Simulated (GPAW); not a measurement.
Computed results, one entry a study.

```json
{"subject": "Dielectric function and optical constants of NaH", "lattice_ang": [[0.0, 2.44, 2.44], [2.44, 0.0, 2.44], [2.44, 2.44, 0.0]], "atoms": [["Na", 0.0, 0.0, 0.0], ["H", 0.5, 0.5, 0.5]], "method": "DFT, PBE, plane-wave PAW (GPAW data sets), scalar-relativistic, RPA, optical limit (and 2 further levels or steps)", "program": "GPAW 26.7.0", "settings_of_one_run": "response mesh 12×12×12, line width 0.2 eV, local field cutoff 60 eV, cutoff 500 eV, RPA kernel", "cost": "3 runs, 32 s in all on 1 thread of Arm Neoverse V1, shared host (the runs of this entry)", "notes": "Excitons and phonon-assisted transitions are missing; PBE gaps are as a rule too small, which pulls the onset down and ε∞ up.", "results": {"electronic_dielectric_constant_eps_infinity_mean_over_x_y_and_z_by_symmetry_where_fewer_were_run_rpa": "2.80", "main_peak_of_im_epsilon_first_axis": "5.55 eV", "centre_of_weight_of_the_strongest_loss_peak_in_the_window_first_axis": "10.6 eV"}}
```

[Machine, clock and banner lines and Python warnings are left out of the logs.]

[Logs are printed without paths, hosts, clocks, repeated set-up lines and the standing remarks that a program may print on its own settings, such as how far it seeks lower states.]

[Hosts, paths, dates, database ids (printed as entryN), source tags and the programs' standing remarks are cut or masked in the printed files.]
